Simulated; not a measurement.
# Nb_Si in SiO2 (P3_121), charge −1, part 2 of 2

How does the lattice of SiO2 (P3_121) respond to Nb_Si at charge −1, and which states lie at the filling edge? The model is a cell of 72 host atoms with 1 Si taken out and 1 Nb put in.

Plane-wave PAW DFT, r2SCAN; relaxation and single points of a defect supercell at fixed charge in a uniform background.

So far: Starting point; Relaxation, r2SCAN.

## 3. Single point

Level of this step: plane-wave PAW DFT, r2SCAN; single point of a charged defect supercell on the structure relaxed with r2SCAN; PAW set soft_1.

The relaxed structure is kept and the sampling changed to a 2×2×2 shifted mesh. This run also reports how far each state near the gap is spread, and the spin density at the nuclei.

The sampling is now a 2×2×2 shifted mesh.

qm1_M2.point/input.yaml reads:

```yaml
crystal:
  checkpoint: "../qm1_M2.relax.run"
  host: checkpoint
total_charge: -1
basis:
  ecutwfc: 500
  xc_grid: 2
hamiltonian:
  xc: r2scan
  pseudopotentials: { kind: paw, paw: { folder: soft_1 } }
kpoints:
  mp_grid: { grid: [2, 2, 2], shift: [0.5, 0.5, 0.5] }
magnetization:
  spin_polarized: true
  initial_magnetization: 2
  spin_locking: { lock_magnetization: hard }
scf:
  occupations: { method: fermi_dirac, width: 0.01 }
  max_iter: 80
output:
  forces: true
  eigenvalues: true
  charged_corrections:
    epsilon: [2.49, 2.49, 2.52]
    static_epsilon: [4.64, 4.64, 4.86]
    defect_position: [0.265514, 0.265514, 0.5]
  eigenstates: { localisation: true }
  populations: true
  efg: {}
  band_densities: [{ bands: [v1, v1] }, { bands: [c1, c1] }]
  write_density: true
  write_potential: true
  volumetric_format: npy
  elf: true
checkpoint:
  read: "../qm1_M2.relax.run"
  write: "../qm1_M2.point.run"
  compress: false
  write_wavefunctions: false
  write_every: 100000
```

Run with:

```sh
$ dft run input.yaml --threads 4 --pin off --max-ram 15073MiB --backend cpu --events-out ev --progress --plain --runs-dir out
```

Numbers of over 12 decimals in the logs are rounded to 6 here.

The program printed:

```text
[...]
crystal.checkpoint: the structure is that of <dir>, a `relax` run, at its step 15: its result, under r2scan at a charge of -1 e; 72 atoms read, 1 with a starting moment; crystal.structure_sha256 for this input is
Nb: output.efg is read without spin–orbit coupling, which moves field gradients at and beside such atoms by some per cent and up to a factor of two; PAW files take it under magnetization.noncollinear and magnetization.spin_orbit
[...]
Crystal: 72 atoms, lattice volume = 908.797 Å³
Basis set: ecut = 500 eV, 23025 PW (Γ), exchange–correlation on 144×144×160 points (8 copies of the dense FFT grid, shifted against one another)
Bands: 270, of which v1, the nominal top of the filled ones, is band 197 counted from 1 (196 counted from 0)
Symmetry: 1 space group operations
[...]
k-points: 4 of 8 (time reversal used)
[...]
Stability of the state it starts from, as read at its close in the collinear treatment: not read, because the mixer in use, unlike msr1, does not test its closes by its own steps (another_mixer); its run was given moments
Starting moments: Σ|m| = 2 μB on 1 of 72 sites; this step starts from the density that it was given
[...]
SCF iter   6: F=-46636.470058 eV  HF=-46636.470058 eV  |F-HF|=2.28e-9  |Δ(HF+E_count)|=   2.84e-8  Δρ=1.38e-6 (↑1.32e-6 ↓1.38e-6)  dr2=5.37e-8  dr2_τ=6.81e-10  dr2_m=5.96e-10  M=2.000 μB ∫|m|=2.071 μB  ethr=2.54e-11  ⟨swp⟩=12.6  Hψ=14156  notcnv=0
SCF 1 converged in 6 iterations: F = -46636.470058 eV  dr2 = 5.37e-8
[...]
this state was not tested for a lower state beside it, because the mixer in use, unlike msr1, does not test its closes by its own steps (another_mixer; see scf.mixing.algorithm and scf.lower_state_search)
SCF converged after 6 iterations
Magnetization: 2.0000 μB (198.0000 up, 196.0000 down)
Absolute magnetization: 2.0768 μB (∫|ρ↑−ρ↓|, with the PAW one-centre terms)
[...]
Per-site moments (μB) at R_I (Å): [(2.4883120735833046e-5, 0.664487), (0.00177718, 0.653640), (-2.703312797738744e-6, 0.663745), [... 69 left out ...]
Free energy (F): -46636.470058 eV
[...]
Internal energy: -46636.470058 eV  (E = F + TS)
E sigma→0 (E₀):  -46636.470058 eV
Fermi energy:    8.433398 (↑ 8.467276, ↓ 5.961387) eV
[...]
--- Forces (eV/Å), atoms counted from 1 ---
  atom   1  Si    -0.00230023    -0.00260421     0.00069342
  atom   2  Si     0.00028373    -0.01406033    -0.00338723
  [... 1 atom left out ...]
  atom   4  O      0.00718120    -0.00315931     0.00969740
  [... 3 atoms left out ...]
  atom   8  O      0.01216290     0.00727318     0.00510724
  atom   9  O     -0.01192880    -0.00599655     0.00611945
  atom  10  Nb     0.01132302     0.01269018    -0.00035219
  [... 1 atom left out ...]
  atom  12  Si    -0.01110327     0.00128336    -0.00417292
  [... 1 atom left out ...]
  atom  14  O      0.00455241    -0.00921559    -0.01129763
  [... 1 atom left out ...]
  atom  16  O      0.00343019    -0.00767918    -0.00369614
  [... 13 atoms left out ...]
  atom  30  Si     0.00023369    -0.00244063     0.00735028
  [... 7 atoms left out ...]
  atom  38  Si    -0.00557059    -0.00084638     0.00516137
  [... 34 atoms left out ...]
  max |Σ_I F_I| component: 7.19e-4 eV/Å
--- PAW observables at the nuclei: V_zz in 10²¹ V/m², potentials from the cell's mean, atoms counted from 1 ---
  [... 2 lines on atoms farther from the defect left out ...]
  atom   2  Si V_zz =    -2.482240   η = 0.2064   by run symmetry: allowed
            electrostatic potential = -1354.905686 V   contact ρ = 12845.899478 e/Å³   contact ρ_s (e/Å³): all electrons +0.135098, valence +0.135381
  [... 2 lines on atoms farther from the defect left out ...]
  atom   4  O  V_zz =    +4.328688   η = 0.5172   by run symmetry: allowed
[...]
atom   8  O  V_zz =    +9.381422   η = 0.1630   by run symmetry: allowed
[...]
atom   9  O  V_zz =    +4.540310   η = 0.5841   by run symmetry: allowed
[...]
atom  10  Nb V_zz =   +12.336313   η = 0.0049   by run symmetry: allowed
[...]
atom  12  Si V_zz =    -2.501886   η = 0.2061   by run symmetry: allowed
[...]
atom  14  O  V_zz =    +4.604418   η = 0.5672   by run symmetry: allowed
[...]
atom  16  O  V_zz =    +4.363059   η = 0.5139   by run symmetry: allowed
[...]
atom  30  Si V_zz =    -2.977751   η = 0.3431   by run symmetry: allowed
[...]
atom  38  Si V_zz =    -2.954819   η = 0.3556   by run symmetry: allowed
[...]
F Makov-Payne    = n/a  (the rows are of the electrons' constant alone; dft place-levels tells what screens the charge)
[...]
--- Band table (eV; the first three rows and the last of 8) ---
[...]
[... further k-points left out ...]
--- Löwdin populations: 72 sites ---
  site symbol       q [e]    m [muB]
     0     Si      2.2033     0.0003
     1     Si      2.2548     0.0065
  [... 1 atom left out ...]
     3      O      6.7655     0.0258
  [... 3 atoms left out ...]
     7      O      6.7957     0.0008
     8      O      6.7790     0.0503
     9     Nb     11.7580     1.7808
  [... 1 atom left out ...]
    11     Si      2.2550     0.0064
  [... 1 atom left out ...]
    13      O      6.7795     0.0502
  [... 1 atom left out ...]
    15      O      6.7659     0.0265
  [... 13 atoms left out ...]
    29     Si      2.2611    -0.0000
  [... 7 atoms left out ...]
    37     Si      2.2615    -0.0005
  [... 34 atoms left out ...]
  spilling = 0.013217 (of n_electrons = 394.000000)
--- Band densities, each state counted as filled ---
  window                                       electrons  max residual (eV)  cut levels
  bands: [v1, v1]                    1.000000 + 1.000000             2.3e-4           0
  bands: [c1, c1]                    1.000000 + 1.000000             2.1e-4           0
```

Elapsed: 1.7 min, on 4 threads of Intel Xeon 6975P-C (Granite Rapids), shared host; peak memory 6.3 GiB; 6.7 min of CPU time.

In the SCF lines HF is the Harris–Foulkes energy and dr2 the Hartree energy of the density residual, in eV; the loop may stop once dr2 is under the threshold and the program's other checks hold. Hψ counts applications of the Hamiltonian.

Under r2SCAN at a 2×2×2 shifted mesh the largest force component on this structure is 0.01 eV/Å.

From eigenstates.tsv, first k-point; energies on the run's zero. The participation number counts the atoms that a state is spread over, of 72; bands count from 0.

```
spin  band  energy (eV)  occupation  participation  largest share on  share
down   190        2.246        1.00           13.7               O16   0.17
down   191        2.316        1.00           11.4                O9   0.22
down   192        2.361        1.00            8.3               O14   0.26
down   193        2.505        1.00            7.1               O16   0.25
down   194        2.713        1.00            4.5                O9   0.35
down   195        2.789        1.00            5.5               O14   0.31
down   196        9.465        0.00           10.3              Nb10   0.29
down   197        9.828        0.00           11.8              Nb10   0.27
down   198       10.091        0.00            4.0              Nb10   0.48
down   199       10.156        0.00            2.6              Nb10   0.61
down   200       10.237        0.00            2.4              Nb10   0.64
  up   192        2.281        1.00            9.7               O14   0.23
  up   193        2.447        1.00            7.0               O16   0.26
  up   194        2.551        1.00            5.9                O9   0.29
  up   195        2.699        1.00            6.2               O14   0.28
  up   196        7.212        1.00            2.1              Nb10   0.67
  up   197        7.738        1.00            2.1              Nb10   0.68
  up   198        9.457        0.00            3.4              Nb10   0.53
  up   199        9.520        0.00            2.6              Nb10   0.61
  up   200        9.680        0.00           37.6              Nb10   0.12
  up   201       10.183        0.00            7.6              Nb10   0.34
  up   202       10.369        0.00           52.4              Nb10   0.04
```

Under r2SCAN at the first k-point of a 2×2×2 shifted mesh, the highest filled state is spin up, spread over 2 of 72 atoms, and the lowest empty one, 1.72 eV above it, is spin up, spread over 3 of 72 atoms.

Valence electrons by atom (Löwdin), nearest atoms first, with the excess over far atoms of the same element, which can also hold differences between inequivalent host sites (the log counts sites from 0):

```
atom  distance from the centre (Å)  electrons  excess
Nb10                          0.05     11.758       -
 O16                          1.95      6.766  -0.029
  O4                          1.96      6.765  -0.030
 O14                          2.06      6.780  -0.016
  O9                          2.06      6.779  -0.016
Si12                          3.14      2.255   0.049
 Si2                          3.15      2.255   0.049
Si38                          3.18      2.262   0.055
```

The largest moments in the atoms' spheres: Nb10 0.84, O9 0.04, O14 0.04, O16 0.02, O4 0.02, O45 0.00 μB.

Isotropic hyperfine couplings from the contact spin densities (Fermi contact term with core polarisation, no dipolar part), the largest:

```
atom  isotope  distance from the centre (Å)  contact spin density (e/Å³)  A (MHz)
Nb10     93Nb                          0.05                       -0.951    -77.3
Si30     29Si                          3.18                        0.161    -10.6
Si38     29Si                          3.18                        0.156    -10.3
Si12     29Si                          3.14                        0.140     -9.3
 Si2     29Si                          3.15                        0.135     -8.9
 O45      17O                          3.41                        0.109     -4.9
 O32      17O                          3.40                        0.108     -4.8
 O14      17O                          2.06                       0.0463     -2.1
  O9      17O                          2.06                       0.0454     -2.0
Si46     29Si                          4.83                       0.0163     -1.1
```

Spin density in the ac plane at fractional y = 0.266, through the centre, with atoms of Si and Nb and O within 0.45 Å of it.

Ten even steps from '_' (0.00 e/Å³) to '@' (0.51 e/Å³), each cell a mean:
```
________________________________________________________
________________________________________________________
________________________________________________________
________________________________________________________
________________________________________________________
________________________________________________________
________________________________________________________
________________________________________________________
________________________________________________________
__________..----________________________________________
__________::%%%%::::::..________________________________
________..::==**++**--..________________________________
________..--==++%%==..__________________________________
__________..__==@@++..__________________________________
______________..::..____________________________________
________________________________________________________
________________________________________________________
________________________________________________________
________________________________________________________
________________________________________________________
________________________________________________________
________________________________________________________
________________________________________________________
________________________________________________________
```
Columns run along a (9.8 Å), rows up along c (10.8 Å). Atoms in or near the plane, at fractional coordinates: Si at (0.27, 0.00), Si at (0.99, 0.32), Nb at (0.27, 0.50), Si at (0.01, 0.82), O at (0.43, 0.94), Si at (0.77, 0.99), Si at (0.52, 0.33), O at (0.94, 0.44), Si at (0.77, 0.50), Si at (0.50, 0.83), O at (0.93, 0.93).

Valence density in the ac plane at fractional y = 0.266, through the centre, with atoms of Si and Nb and O within 0.45 Å of it. It is the smooth field of the valence electrons, not physical close to the nuclei.

Ten steps, logarithmic in the rise over the least value, from '_' (0.0 e/Å³) to '@' (5.8 e/Å³), each cell a mean:
```
--::::--++++==----++##%%%%**--::::--==++==----++##%%%%**
++--==**####**====++%%@@@@##==--==++####**====++%%@@@@##
====++##%%%%**==--==**####**====++##%%%%**==--==**%%%%##
----==******==::....--======----++**##**++--..::--==++==
------==----::..____..::----==========--::..____..::----
++++==--....__________..--==++++==--....__________..::==
++++==::..____________..--==****==::..____________..::--
====--::..........____..::--++==--::..____....______..::
::::........::::::..____....::::....__..::::::....____..
________..--==++==--....____________..::------::..______
________::++##%%%%**==::....________..::--------::::::..
::..__..--##@@@@@@%%++------::..__..::----::::--++++**==
==::..::--**%%@@@@%%++++++++==::::::--====----++##%%@@##
++--::--==++**####++==++****++==--==******====++##@@@@%%
++--==++++++====------==****++====**##%%**==----++####**
----==++**++==::....::--====--::==++****++--::..::======
----========--..______..::--------====----..____..::----
++++==--::....________..::--++++++--::..__________..--==
++++==::..______________::==++**++==::____________..--++
====--..____......______..--++++++--..____________..::--
::::..____..::::::::..____..------::......::::..____....
________..::--====--..________....__..::------::..______
________..::--------::::....________..::--------::::....
..____..::----::::==++++==--..____..::----::::--======--
```
Columns run along a (9.8 Å), rows up along c (10.8 Å). Atoms in or near the plane, at fractional coordinates: Si at (0.27, 0.00), Si at (0.99, 0.32), Nb at (0.27, 0.50), Si at (0.01, 0.82), O at (0.43, 0.94), Si at (0.77, 0.99), Si at (0.52, 0.33), O at (0.94, 0.44), Si at (0.77, 0.50), Si at (0.50, 0.83), O at (0.93, 0.93).

ELF of down spins in the ac plane at fractional y = 0.266, through the centre, with atoms of Si and Nb and O within 0.45 Å of it. It is the smooth field of the valence electrons, not physical close to the nuclei.

Ten even steps from '0' (0.01) to '9' (0.83), each cell a mean:
```
5125785228999951146642279999
6258999528978962589994289779
5279999515899942799995169999
2158998401576411699984025775
2223454100011233235652001221
6762000000002688620100000013
8874000110004799840000000025
7762002331003788730001100014
4430012221001355300012220002
0000001221000000000012331000
1000058897101100000112211232
6100199469326741001112237898
8200158677369973025642279889
8224434662389984268996279769
6258885100478973489997237999
2158998400245432389996103664
3235676300011122235663000112
8741121000001368731000000036
9862000000001589962000000147
8851000121001699962000000037
5520001343100378630012210013
0000012354100012100013321000
0000011222122100000112221121
3001221223788730001112126787
```
Columns run along a (9.8 Å), rows up along c (10.8 Å). Atoms in or near the plane, at fractional coordinates: Si at (0.27, 0.00), Si at (0.99, 0.32), Nb at (0.27, 0.50), Si at (0.01, 0.82), O at (0.43, 0.94), Si at (0.77, 0.99), Si at (0.52, 0.33), O at (0.94, 0.44), Si at (0.77, 0.50), Si at (0.50, 0.83), O at (0.93, 0.93).

## 4. Outcome

* charge: −1
* total moment: 2.00 μB, locked in the input
* energy gained in the first finished relaxation of this state as set up: 13.82 eV, from the randomly displaced start
* largest displacement from the ideal sites: 0.56 Å
* neighbours of Nb10: O 1.98, O 1.98, O 2.03, O 2.03, Si 3.16, Si 3.17, Si 3.17, Si 3.17 Å
* move of Nb10 off its site: 0.05 Å
* highest filled state at the first k-point: spin up, spread over 2 of 72 atoms
* lowest empty state at the first k-point: 1.72 eV above it, spin up, spread over 3 of 72 atoms
* largest contact hyperfine coupling: -77 MHz (93Nb, Nb10)

At charge −1 the cell relaxes by 13.82 eV from its start (a figure that depends in part on that start) in its first finished relaxation; after the last one (r2SCAN) atoms stand up to 0.56 Å from the ideal sites; at the first k-point the highest filled state is spread over 2 of 72 atoms and the lowest empty one lies 1.72 eV above it. The energy fell by 13.824 eV from the randomly displaced start; against the sites as typed, O9 ends farthest off, by 0.56 Å, once the mean shift is taken out. Limits: r2SCAN makes the gap too small and tends to spread out bound carriers.

[Logs are printed without paths, hosts, clocks, repeated set-up lines and the standing remarks that a program may print on its own settings, such as how far it seeks lower states.]

[Hosts, paths, dates, database ids (printed as entryN), source tags and the programs' standing remarks are cut or masked in the printed files.]

[A defect's name tells the site on which it was built; relaxed atoms can leave that site.]

[For some hosts the program warned that the k-mesh of the response run may be too coarse for force constants and the static dielectric constant; such warnings are not shown here.]
